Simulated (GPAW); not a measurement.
# Core-hole calculation of the B K edge in LiB (P6_3/mmc), part 2 of 2

Aim: the near-edge shape at the B K edge of LiB (P6_3/mmc), and what the core hole does to it.

GPAW 26.7.0; X-ray absorption from dipole matrix elements to empty bands, plane-wave PAW LDA.

So far. Step 2 (Ground state of the crystal): The mesh shows no gap, so the system is treated as a metal and the core electron is put at the Fermi level (neutral cell). Step 3 (Spectrum without a core hole, B atom 1): Main maxima below 24 eV (height): 0.5 eV (0.73), 2.0 eV (0.65), 8.6 eV (1.96), 12.2 eV (1.33) and 21.2 eV (1.20). A K edge sees empty p states on the absorber.

## 5. Spectrum with XCH, B atom 1

The holes are 5.1 Å apart. In GPAW the data set carries the hole's charge, so charge=0 means a charged cell and charge=-1 a neutral one. The excited electron is kept in the cell, where it fills the lowest empty states and screens the hole. After the field has converged, empty bands are computed with the density fixed and the dipole matrix elements are summed.

xas.py reads:

```python
import numpy as np
from ase import Atoms
from ase.parallel import parprint, paropen
from gpaw import GPAW, PW, FermiDirac, Mixer, MixerDif, setup_paths
from gpaw.test import gen
setup_paths.insert(0, '.')
gen('B', name='fch1s', xcname='LDA', corehole=(1, 0, 1), write_xml=True)
from gpaw.mpi import world
world.barrier()

atoms = Atoms('B6Li6',
    cell=[[-2.00485191, 3.47250537, 3.09538022],
     [-2.00485191, -3.47250537, 3.09538022],
     [4.00970383, 0, 3.09538022]],
    scaled_positions=[[0.25, 0.25, 0.25],
     [0.58333333, 0.58333333, 0.58333333],
     [0.91666667, 0.91666667, 0.91666667],
     [0.08333333, 0.08333333, 0.08333333],
     [0.41666667, 0.41666667, 0.41666667],
     [0.75, 0.75, 0.75],
     [0.25, 0.91666667, 0.58333333],
     [0.58333333, 0.25, 0.91666667],
     [0.91666667, 0.58333333, 0.25],
     [0.41666667, 0.75, 0.08333333],
     [0.75, 0.08333333, 0.41666667],
     [0.08333333, 0.41666667, 0.75]],
    pbc=True)
atoms.calc = calc = GPAW(legacy_gpaw=True, mode=PW(500, force_complex_dtype=True), xc='LDA', setups={0: 'fch1s'},
    kpts={'size': (5, 5, 5), 'gamma': True}, occupations=FermiDirac(0.1),
    charge=-1, mixer=Mixer(0.1, 5, 50), maxiter=150,
    convergence={'density': 0.0001, 'eigenstates': 1e-6}, txt='scf.txt')
energy = atoms.get_potential_energy() + calc.get_reference_energy()
ef = calc.get_fermi_level()
out = dict(energy=energy, fermi=ef, forces=atoms.get_forces().tolist())
parprint(f'all-electron energy {energy:.4f} eV, Fermi level {ef:.4f} eV')
ev = np.array([[calc.get_eigenvalues(k, s) for k in range(len(calc.get_ibz_k_points()))] for s in range(calc.get_number_of_spins())])
out['homo'], out['lumo'], out['counts'] = ev[ev < ef].max(), ev[ev > ef].min(), sorted(set((ev < ef).sum((0, 2)).tolist()))
out['filled'] = (ev[:, 0] < ef).sum(1).tolist()

from ase.units import Ha
from gpaw.xas import dipole_matrix_elements
nb = int(calc.get_number_of_electrons() / 2) + 80
top, nb = nb, nb + 8 + nb // 12
nscf = calc.fixed_density(kpts={'size': (6, 6, 6), 'gamma': True}, nbands=nb,
    convergence={'bands': top, 'eigenstates': 5e-3}, maxiter=60, txt='nscf.txt')
cell = atoms.cell.array
ops = [cell.T @ U.T @ np.linalg.inv(cell.T) for U in nscf.wfs.kd.symmetry.op_scc]
E = np.arange(-6, 34, 0.1)
fwhm = np.interp(E, [4, 25], [0.9, 3.5])
Y, X, zero, highest = 0, 0, 1e9, 1e9
for spin in range(nscf.get_number_of_spins()):
    wfs = nscf.wfs
    mine = wfs.bd.get_slice()  # this rank's bands
    A = dipole_matrix_elements(wfs.setups[0])
    eps = np.zeros((wfs.kd.nibzkpts, nb))
    d = np.zeros((3, A.shape[1], wfs.kd.nibzkpts, nb), complex)
    for kpt in wfs.kpt_u:
        if kpt.s == spin and 0 in kpt.P_ani:
            eps[kpt.k, mine] = kpt.eps_n * Ha
            d[:, :, kpt.k, mine] = (kpt.weight * wfs.nspins / 2) ** 0.5 * np.inner(A, kpt.P_ani[0])
    world.sum(eps)
    world.sum(d)
    T = np.einsum('amkn,bmkn->abkn', d, d.conj()).real
    T = sum(np.einsum('ai,ijkn,bj->abkn', R, T, R) for R in ops) / len(ops)
    empty = eps > ef
    zero, highest = min(zero, eps[empty].min()), min(highest, eps[:, top - 1].min())
    lines = [(eps, T, empty)] if spin == 0 else lines + [(eps, T, empty)]
for eps, T, empty in lines:
    f = np.einsum('aakn->akn', T).reshape(3, -1)
    x = eps.ravel() - zero
    w = np.interp(x, E, fwhm) / 2.35482
    g = np.exp(-0.5 * ((E[:, None] - x) / w) ** 2) / (w * (2 * np.pi) ** 0.5)
    Y = Y + (f * empty.ravel()) @ g.T
    X = X + (f * ~empty.ravel()) @ g.T
out.update(E=E.round(2).tolist(), xas=Y.tolist(), xes=X.tolist(), zero=zero, valid=highest - zero, nk=len(eps), nb=nb)
for i in range(0, len(E), 10):
    parprint(f'{E[i]:7.2f}', *(f'{v:10.3e}' for v in Y[:, i]))
import json
with paropen('out.json', 'w') as f:
    json.dump(out, f)
```

The run is started by

```console
OMP_NUM_THREADS=1 mpirun -n 4 gpaw python xas.py
```

Numbers of over 12 decimals in the logs are rounded to 6 here.

Output:

```text
Input parameters:
  charge: -1
  convergence: {density: 0.0001,
                eigenstates: 1e-06}
  kpts: {gamma: True,
         size: (5, 5, 5)}
  maxiter: 150
  mixer: {backend: pulay,
          beta: 0.1,
          method: separate,
          nmaxold: 5,
          weight: 50}
  mode: {ecut: 500.0,
         force_complex_dtype: True,
         name: pw}
  occupations: {fixmagmom: False,
                name: fermi-dirac,
                width: 0.1}
  setups: {0: fch1s}

Initialize ...

[... PAW data sets ...]

Reference energy: -4968.484571  # eV

Spin-paired calculation

[... convergence settings ...]
Symmetries present (total): 1
  [... symmetry matrices ...]

125 k-points: 5 x 5 x 5 Monkhorst-Pack grid
63 k-points in the irreducible part of the Brillouin zone
       k-points in crystal coordinates                weights
   0:     0.00000000    0.00000000    0.00000000          1/125
   1:     0.00000000    0.00000000    0.20000000          2/125
   2:     0.00000000    0.00000000    0.40000000          2/125
   3:     0.00000000    0.20000000   -0.40000000          2/125
   4:     0.00000000    0.20000000   -0.20000000          2/125
   5:     0.00000000    0.20000000    0.00000000          2/125
   6:     0.00000000    0.20000000    0.20000000          2/125
   7:     0.00000000    0.20000000    0.40000000          2/125
   8:     0.00000000    0.40000000   -0.40000000          2/125
   9:     0.00000000    0.40000000   -0.20000000          2/125
          ...
  62:     0.40000000    0.40000000    0.40000000          2/125

Wave functions: Plane wave expansion
  Cutoff energy: 500.000 eV
  Number of coefficients (min, max): 3271, 3301
  Pulay-stress correction: 0.000000 eV/Ang^3 (de/decut=0.000000)
  Using FFTW library
  Wavefunction extrapolation:
    Improved wavefunction reuse through dual PAW basis

Occupation numbers: Fermi-Dirac:
  width: 0.1000  # eV

Eigensolver
   Davidson(niter=2)

Densities:
  Coarse grid: 27*27*27 grid
  Fine grid: 54*54*54 grid
  Total Charge: 0.000000

Density mixing:
  Method: separate
  Backend: pulay
  Linear mixing parameter: 0.1
  old densities: 5
  Width of damping distribution: 1.1
  Damping of long wavelength oscillations: 50

[... Hamiltonian set-up ...]
Number of atoms: 12
Number of atomic orbitals: 48
Number of bands in calculation: 19
Number of valence electrons: 25
Bands to converge: occupied

... initialized

Initializing position-dependent things.

Density initialized from atomic densities
Creating initial wave functions:
  19 bands from LCAO basis set

              B

              B
         Li        Li
              BLi
            Li
        Li        Li
             B

             B

Atomic positions and initial magnetic moments

Positions:
   0 B      0.000000    0.000000    2.321535    ( 0.0000,  0.0000,  0.0000)
   1 B      0.000000   -0.000000    5.416915    ( 0.0000,  0.0000,  0.0000)
   2 B      0.000000   -0.000000    8.512296    ( 0.0000,  0.0000,  0.0000)
   3 B      0.000000    0.000000    0.773845    ( 0.0000,  0.0000,  0.0000)
   4 B      0.000000   -0.000000    3.869225    ( 0.0000,  0.0000,  0.0000)
   5 B      0.000000   -0.000000    6.964605    ( 0.0000,  0.0000,  0.0000)
   6 Li    -0.000000   -2.315004    5.416915    ( 0.0000,  0.0000,  0.0000)
   7 Li     2.004852    1.157502    5.416915    ( 0.0000,  0.0000,  0.0000)
   8 Li    -2.004852    1.157502    5.416915    ( 0.0000,  0.0000,  0.0000)
   9 Li    -2.004852   -1.157502    3.869225    ( 0.0000,  0.0000,  0.0000)
  10 Li     0.000000    2.315004    3.869225    ( 0.0000,  0.0000,  0.0000)
  11 Li     2.004852   -1.157502    3.869225    ( 0.0000,  0.0000,  0.0000)

Unit cell:
           periodic     x           y           z      points  spacing
  1. axis:    yes   -2.004852    3.472505    3.095380    27     0.1870
  2. axis:    yes   -2.004852   -3.472505    3.095380    27     0.1870
  3. axis:    yes    4.009704    0.000000    3.095380    27     0.1870

  Lengths:   5.065482   5.065482   5.065482
  Angles:   86.553543  86.553543  86.553543

Effective grid spacing dv^(1/3) = 0.1873

iter:   1   -82.160619
iter:   2   -77.644431   -0.99  -0.60
iter:   3   -74.196164   -0.78  -0.71
iter:   4   -73.879390   -1.64  -1.01
iter:   5   -73.792605   -1.67  -1.19
iter:   6   -73.799473   -2.06  -1.47
iter:   7   -73.778421   -3.01  -1.80
iter:   8   -73.777370   -3.34  -2.08
iter:   9   -73.774266c  -3.38  -2.24
iter:  10   -73.774234c  -4.88  -2.75
iter:  11   -73.774203c  -5.80  -2.81
iter:  12   -73.774160c  -5.31  -2.90
iter:  13   -73.774150c  -5.86  -3.21
iter:  14   -73.774148c  -7.19c -3.35
iter:  15   -73.774141c  -6.24c -3.45
iter:  16   -73.774139c  -7.09c -4.13c

Converged after 16 iterations.

Dipole moment: (0.000005, 0.000000, -0.024943) |e|*Ang

Energy contributions relative to reference atoms: (reference = -4968.484571)

Kinetic:        +60.580087
Potential:      -58.508184
External:        +0.000000
XC:             -75.762285
Entropy (-ST):   -0.053634
Local:           -0.056940
SIC:             +0.000000
--------------------------
Free energy:    -73.800956
Extrapolated:   -73.774139

Showing only first 2 kpts
 Kpt  Band  Eigenvalues  Occupancy
  0    10      1.00800    2.00000
  0    11      1.00800    2.00000
  0    12      4.85165    0.00001
  0    13      4.85165    0.00001

  1    10      1.01482    2.00000
  1    11      1.51274    2.00000
  1    12      3.64910    1.05110
[...]
Fermi level: 3.65933

No gap
No difference between direct/indirect transitions

Forces in eV/Ang:
  0 B    -0.00000   -0.00000    0.00010
  1 B     0.00000    0.00000   -0.42726
  2 B     0.00000    0.00000    0.42722
  3 B     0.00000   -0.00000    2.31438
  4 B    -0.00000   -0.00000   -2.31431
  5 B    -0.00000   -0.00000    0.00002
  6 Li   -0.13790   -0.07962    0.00000
  7 Li    0.13790   -0.07962    0.00000
  8 Li   -0.00000    0.15923    0.00000
  9 Li   -0.06171    0.03563   -0.00000
 10 Li    0.06171    0.03563   -0.00000
 11 Li   -0.00000   -0.07126   -0.00000
Scalar-relativistic atomic LDA calculation for B (Boron, Z=5)
Core hole in 1s state (1s occupation: 1.0)
300 radial gridpoints.
|------------------------------------------------|
|------------------------------------------------|
[... the atom generator's iteration count ...]

Energy contributions:
-------------------------
Kinetic:      +16.693400
XC:            -2.260601
Potential:    -31.255183
-------------------------
Total:        -16.822384

state      eigenvalue         ekin         rmax
-----------------------------------------------
1s^1.0 :    -8.526766    11.791826        0.204
2s^2.0 :    -0.864526     1.675176        1.279
2p^1.0 :    -0.653666     1.551222        1.105
-----------------------------------------------
(units: Bohr and Hartree)

Generating PAW setup
Kinetic energy of the core from tauc = 11.795725
Cutoffs:
rc(s)=1.200
rc(p)=1.200
rc(d)=1.200
rc(vbar)=1.080
rc(comp)=1.200
rc(nct)=1.200

Kinetic energy of the core states: 11.791826
Charge: 1.0
Core electrons: 1.0
Valence electrons: 3.0
Pseudo-core charge: 0.037612
Shape function alpha=6.944
Pseudo-electron charge 3.041132
state    eigenvalue         norm
--------------------------------
2s(2) :    -0.864526     1.030522
*s    :     0.135474
2p(1) :    -0.653666     0.942475
*p    :     0.346334
*d    :     0.000000
--------------------------------

Diagonalizing with gridspacing h=0.050

state   all-electron     PAW
-------------------------------
2s:      -0.864526    -0.865247
2p:      -0.653666    -0.654690
*d:                   -0.075592
*f:                   -0.015154
-------------------------------
all-electron energy -5042.2587 eV, Fermi level 3.6593 eV
[...]
31.00  2.467e-04  2.467e-04  1.249e-04
  32.00  2.679e-04  2.679e-04  1.009e-04
  33.00  2.899e-04  2.899e-04  1.007e-04
```

Run time: 91 s. Hardware: 4 MPI ranks of AMD EPYC 7R13 (Zen 3), shared host; peak memory 0.54 GiB; 6 min of CPU time.

The B K spectrum, B atom 1, excited-electron core hole (neutral cell) (energy from the lowest empty level; intensity scaled to a mean of 1 over the first 20 eV; polarised curves are means over the symmetry-equivalent atoms):

| E (eV) | isotropic | ε ⊥ c | ε ∥ c |
| --- | --- | --- | --- |
| -2.0 | 0.00 | 0.00 | 0.00 |
| -1.5 | 0.00 | 0.00 | 0.00 |
| -1.0 | 0.00 | 0.00 | 0.00 |
| -0.5 | 0.07 | 0.10 | 0.01 |
| 0.0 | 0.35 | 0.52 | 0.02 |
| 0.5 | 0.66 | 0.97 | 0.05 |
| 1.0 | 0.84 | 1.23 | 0.06 |
| 1.5 | 0.82 | 1.20 | 0.06 |
| 2.0 | 0.71 | 1.02 | 0.09 |
| 2.5 | 0.70 | 0.96 | 0.18 |
| 3.0 | 0.92 | 1.22 | 0.31 |
| 3.5 | 1.33 | 1.76 | 0.47 |
| 4.0 | 1.85 | 2.39 | 0.76 |
| 4.5 | 1.95 | 2.45 | 0.96 |
| 5.0 | 1.61 | 1.94 | 0.95 |
| 5.5 | 1.39 | 1.65 | 0.86 |
| 6.0 | 1.32 | 1.59 | 0.78 |
| 6.5 | 1.33 | 1.57 | 0.85 |
| 7.0 | 1.56 | 1.71 | 1.27 |
| 7.5 | 1.76 | 1.80 | 1.68 |
| 8.0 | 1.59 | 1.58 | 1.61 |
| 8.5 | 1.15 | 1.12 | 1.22 |
| 9.0 | 0.79 | 0.75 | 0.85 |
| 9.5 | 0.65 | 0.67 | 0.63 |
| 10.0 | 0.70 | 0.78 | 0.53 |
| 10.5 | 0.83 | 0.97 | 0.55 |
| 11.0 | 0.95 | 1.10 | 0.66 |
| 11.5 | 1.00 | 1.09 | 0.81 |
| 12.0 | 0.95 | 0.96 | 0.94 |
| 12.5 | 0.88 | 0.82 | 0.98 |
| 13.0 | 0.78 | 0.73 | 0.88 |
| 13.5 | 0.67 | 0.65 | 0.71 |
| 14.0 | 0.56 | 0.57 | 0.56 |
| 14.5 | 0.50 | 0.49 | 0.51 |
| 15.0 | 0.48 | 0.44 | 0.56 |
| 15.5 | 0.52 | 0.42 | 0.70 |
| 16.0 | 0.59 | 0.44 | 0.89 |
| 16.5 | 0.69 | 0.50 | 1.08 |
| 17.0 | 0.81 | 0.59 | 1.25 |
| 17.5 | 0.93 | 0.70 | 1.38 |
| 18.0 | 1.03 | 0.81 | 1.46 |
| 18.5 | 1.10 | 0.91 | 1.49 |
| 19.0 | 1.14 | 0.97 | 1.48 |
| 19.5 | 1.15 | 0.99 | 1.46 |
| 20.0 | 1.13 | 0.98 | 1.44 |
| 20.5 | 1.10 | 0.93 | 1.42 |
| 21.0 | 1.04 | 0.86 | 1.40 |
| 21.5 | 0.97 | 0.78 | 1.36 |
| 22.0 | 0.91 | 0.70 | 1.34 |
| 22.5 | 0.87 | 0.63 | 1.35 |
| 23.0 | 0.85 | 0.58 | 1.40 |
| 23.5 | 0.86 | 0.55 | 1.48 |
| 24.0 | 0.88 | 0.53 | 1.57 |
| 24.5 | 0.89 | 0.52 | 1.63 |
| 25.0 | 0.89 | 0.52 | 1.64 |
| 25.5 | 0.88 | 0.51 | 1.61 |
| 26.0 | 0.84 | 0.50 | 1.54 |
| 26.5 | 0.80 | 0.48 | 1.45 |
| 27.0 | 0.76 | 0.47 | 1.35 |
| 27.5 | 0.72 | 0.46 | 1.24 |
| 28.0 | 0.68 | 0.46 | 1.11 |
| 28.5 | 0.63 | 0.47 | 0.95 |
| 29.0 | 0.58 | 0.48 | 0.77 |
| 29.5 | 0.53 | 0.50 | 0.59 |
| 30.0 | 0.49 | 0.51 | 0.45 |
| 30.5 | 0.46 | 0.52 | 0.34 |

Main maxima below 24 eV (height): 1.2 eV (0.86), 4.3 eV (1.99), 7.5 eV (1.76), 11.5 eV (1.00) and 19.4 eV (1.15). 

The total-energy difference is 189.71 eV. One term is added: -5.56 eV, since the hole is spin-paired here and a spin-polarised one costs that much less in the free atom (computed apart). The photon energy is then 184.15 eV. The functional leaves an error in such absolute values: in the free atom LDA prices this hole 2.2 eV below PBE (computed apart), and PBE is itself good to a few eV.

## 6. Spectrum with FCH, B atom 1

The holes are 5.1 Å apart. In GPAW the data set carries the hole's charge, so charge=0 means a charged cell and charge=-1 a neutral one. The excited electron is left out and a uniform background balances the charge. After the field has converged, empty bands are computed with the density fixed and the dipole matrix elements are summed.

Changed against the first core-hole run: core hole to FCH.

Edit xas.py of step 5 so:

```diff
@@ -29,3 +29,3 @@
     kpts={'size': (5, 5, 5), 'gamma': True}, occupations=FermiDirac(0.1),
-    charge=-1, mixer=Mixer(0.1, 5, 50), maxiter=150,
+    charge=0, mixer=Mixer(0.1, 5, 50), maxiter=150,
     convergence={'density': 0.0001, 'eigenstates': 1e-6}, txt='scf.txt')
```

Output:

```text
Input parameters:
  convergence: {density: 0.0001,
                eigenstates: 1e-06}
  kpts: {gamma: True,
         size: (5, 5, 5)}
  maxiter: 150
  mixer: {backend: pulay,
          beta: 0.1,
          method: separate,
          nmaxold: 5,
          weight: 50}
  mode: {ecut: 500.0,
         force_complex_dtype: True,
         name: pw}
  occupations: {fixmagmom: False,
                name: fermi-dirac,
[...]
*p    :     0.346334
*d    :     0.000000
--------------------------------

Diagonalizing with gridspacing h=0.050

state   all-electron     PAW
-------------------------------
2s:      -0.864526    -0.865247
2p:      -0.653666    -0.654690
*d:                   -0.075592
*f:                   -0.015154
-------------------------------
all-electron energy -5045.6449 eV, Fermi level 3.1534 eV
[...]
32.00  2.537e-04  2.536e-04  1.032e-04
  33.00  2.762e-04  2.762e-04  9.735e-05
[key lines of the parts left out:]
Converged after 18 iterations.
Dipole moment: (0.000005, 0.000000, -0.001838) |e|*Ang
Free energy:    -77.191708
Fermi level: 3.15336
```

Wall time 91 s (4 MPI ranks); peak memory 0.53 GiB.

| E (eV) | first run | this run |
| --- | --- | --- |
| -2.0 | 0.00 | 0.00 |
| -1.0 | 0.00 | 0.01 |
| 0.0 | 0.35 | 0.71 |
| 1.0 | 0.84 | 0.72 |
| 2.0 | 0.71 | 0.86 |
| 3.0 | 0.92 | 0.66 |
| 4.0 | 1.85 | 1.26 |
| 5.0 | 1.61 | 1.97 |
| 6.0 | 1.32 | 1.46 |
| 7.0 | 1.56 | 1.37 |
| 8.0 | 1.59 | 1.71 |
| 9.0 | 0.79 | 1.19 |
| 10.0 | 0.70 | 0.66 |
| 11.0 | 0.95 | 0.78 |
| 12.0 | 0.95 | 0.99 |
| 13.0 | 0.78 | 0.91 |
| 14.0 | 0.56 | 0.71 |
| 15.0 | 0.48 | 0.52 |
| 16.0 | 0.59 | 0.51 |
| 17.0 | 0.81 | 0.67 |
| 18.0 | 1.03 | 0.91 |
| 19.0 | 1.14 | 1.09 |
| 20.0 | 1.13 | 1.16 |
| 21.0 | 1.04 | 1.11 |
| 22.0 | 0.91 | 1.00 |
| 23.0 | 0.85 | 0.89 |
| 24.0 | 0.88 | 0.87 |
| 25.0 | 0.89 | 0.89 |
| 26.0 | 0.84 | 0.88 |
| 27.0 | 0.76 | 0.81 |
| 28.0 | 0.68 | 0.72 |
| 29.0 | 0.58 | 0.62 |
| 30.0 | 0.49 | 0.52 |

The scaled spectrum changes by 19 % r.m.s. The highest intensity below 16 eV goes from 4.3 eV (1.99) to 5.0 eV (1.97).

The photon energy of the zero moves by -0.22 eV.

## 7. What the core hole does

Both curves are counted from their own zero, so only the shift of weight within the empty states shows.

| E (eV) | no hole | XCH |
| --- | --- | --- |
| -2.0 | 0.00 | 0.00 |
| -1.0 | 0.00 | 0.00 |
| 0.0 | 0.44 | 0.35 |
| 1.0 | 0.60 | 0.84 |
| 2.0 | 0.65 | 0.71 |
| 3.0 | 0.47 | 0.92 |
| 4.0 | 0.82 | 1.85 |
| 5.0 | 1.19 | 1.61 |
| 6.0 | 1.37 | 1.32 |
| 7.0 | 1.37 | 1.56 |
| 8.0 | 1.73 | 1.59 |
| 9.0 | 1.80 | 0.79 |
| 10.0 | 0.99 | 0.70 |
| 11.0 | 1.01 | 0.95 |
| 12.0 | 1.32 | 0.95 |
| 13.0 | 1.22 | 0.78 |
| 14.0 | 0.95 | 0.56 |
| 15.0 | 0.65 | 0.48 |
| 16.0 | 0.55 | 0.59 |
| 17.0 | 0.62 | 0.81 |
| 18.0 | 0.80 | 1.03 |
| 19.0 | 0.99 | 1.14 |
| 20.0 | 1.13 | 1.13 |
| 21.0 | 1.20 | 1.04 |
| 22.0 | 1.17 | 0.91 |
| 23.0 | 1.03 | 0.85 |
| 24.0 | 0.92 | 0.88 |
| 25.0 | 0.94 | 0.89 |
| 26.0 | 1.08 | 0.84 |
| 27.0 | 1.22 | 0.76 |
| 28.0 | 1.29 | 0.68 |
| 29.0 | 1.24 | 0.58 |
| 30.0 | 1.05 | 0.49 |

With each curve scaled to its own mean, the area from −2 to 6 eV with the hole is 6.9 against 4.9, and the centre of weight from −1 to 20 eV moves by -0.6 eV: the hole pulls the absorber's empty states down.

## 8. Summary of results

| Quantity | Value |
| --- | --- |
| absorber and edge | B K, atom 1 of the ground-state input (counted from 1) |
| surroundings | 2 B at 1.55 Å (linear, site symmetry -6m2) |
| highest intensity below 16 eV | 4.3 eV above the zero, height 1.99 |
| photon energy of the zero, with the added terms | 184.2 eV (raw 189.7 eV; LDA puts this hole about 2 eV below PBE, itself good to a few eV) |

What this shows: The B K edge of atom 1, with 2 B at 1.55 Å (linear, site symmetry -6m2), has its highest intensity of the first 16 eV at 4.3 eV above the zero, near 188 eV in photon energy (LDA puts this hole about 2 eV below PBE, itself good to a few eV), 2.0 times the mean level of the first 20 eV (Gaussian full width 0.9 eV up to 4 eV, rising linearly to 3.5 eV at 25 eV). With each curve scaled to its own mean, the area from −2 to 6 eV with the hole is 6.9 against 4.9, and the centre of weight from −1 to 20 eV moves by -0.6 eV: the hole pulls the absorber's empty states down. Changing the core hole to FCH alters the shape by 19 % r.m.s., a modest effect on the whole. At the B K edge of atom 1 polarisation matters most near 4.1 eV, where the curves differ by 1.7 on this scale. The holes are only 5.1 Å apart, so the shape is probably not converged with cell size; no larger cell was run here. The structure is a computed Materials Project entry and may be a hypothetical form.

[Banner, clock and machine lines of the logs are left out without a mark of their own.]

[Logs are printed without paths, hosts, clocks, repeated set-up lines and the standing remarks that a program may print on its own settings, such as how far it seeks lower states.]

[Hosts, paths, dates, database ids (printed as entryN), source tags and the programs' standing remarks are cut or masked in the printed files.]

[Lists of maxima count a maximum above −3 eV only where it reaches 4 % of the highest in the window and stands out from its surroundings by 2 % of it (1.5 % where it reaches 55 %); shoulders and weaker maxima are passed over, and of the rest the first, up to two pre-edge ones and the few strongest are named.]
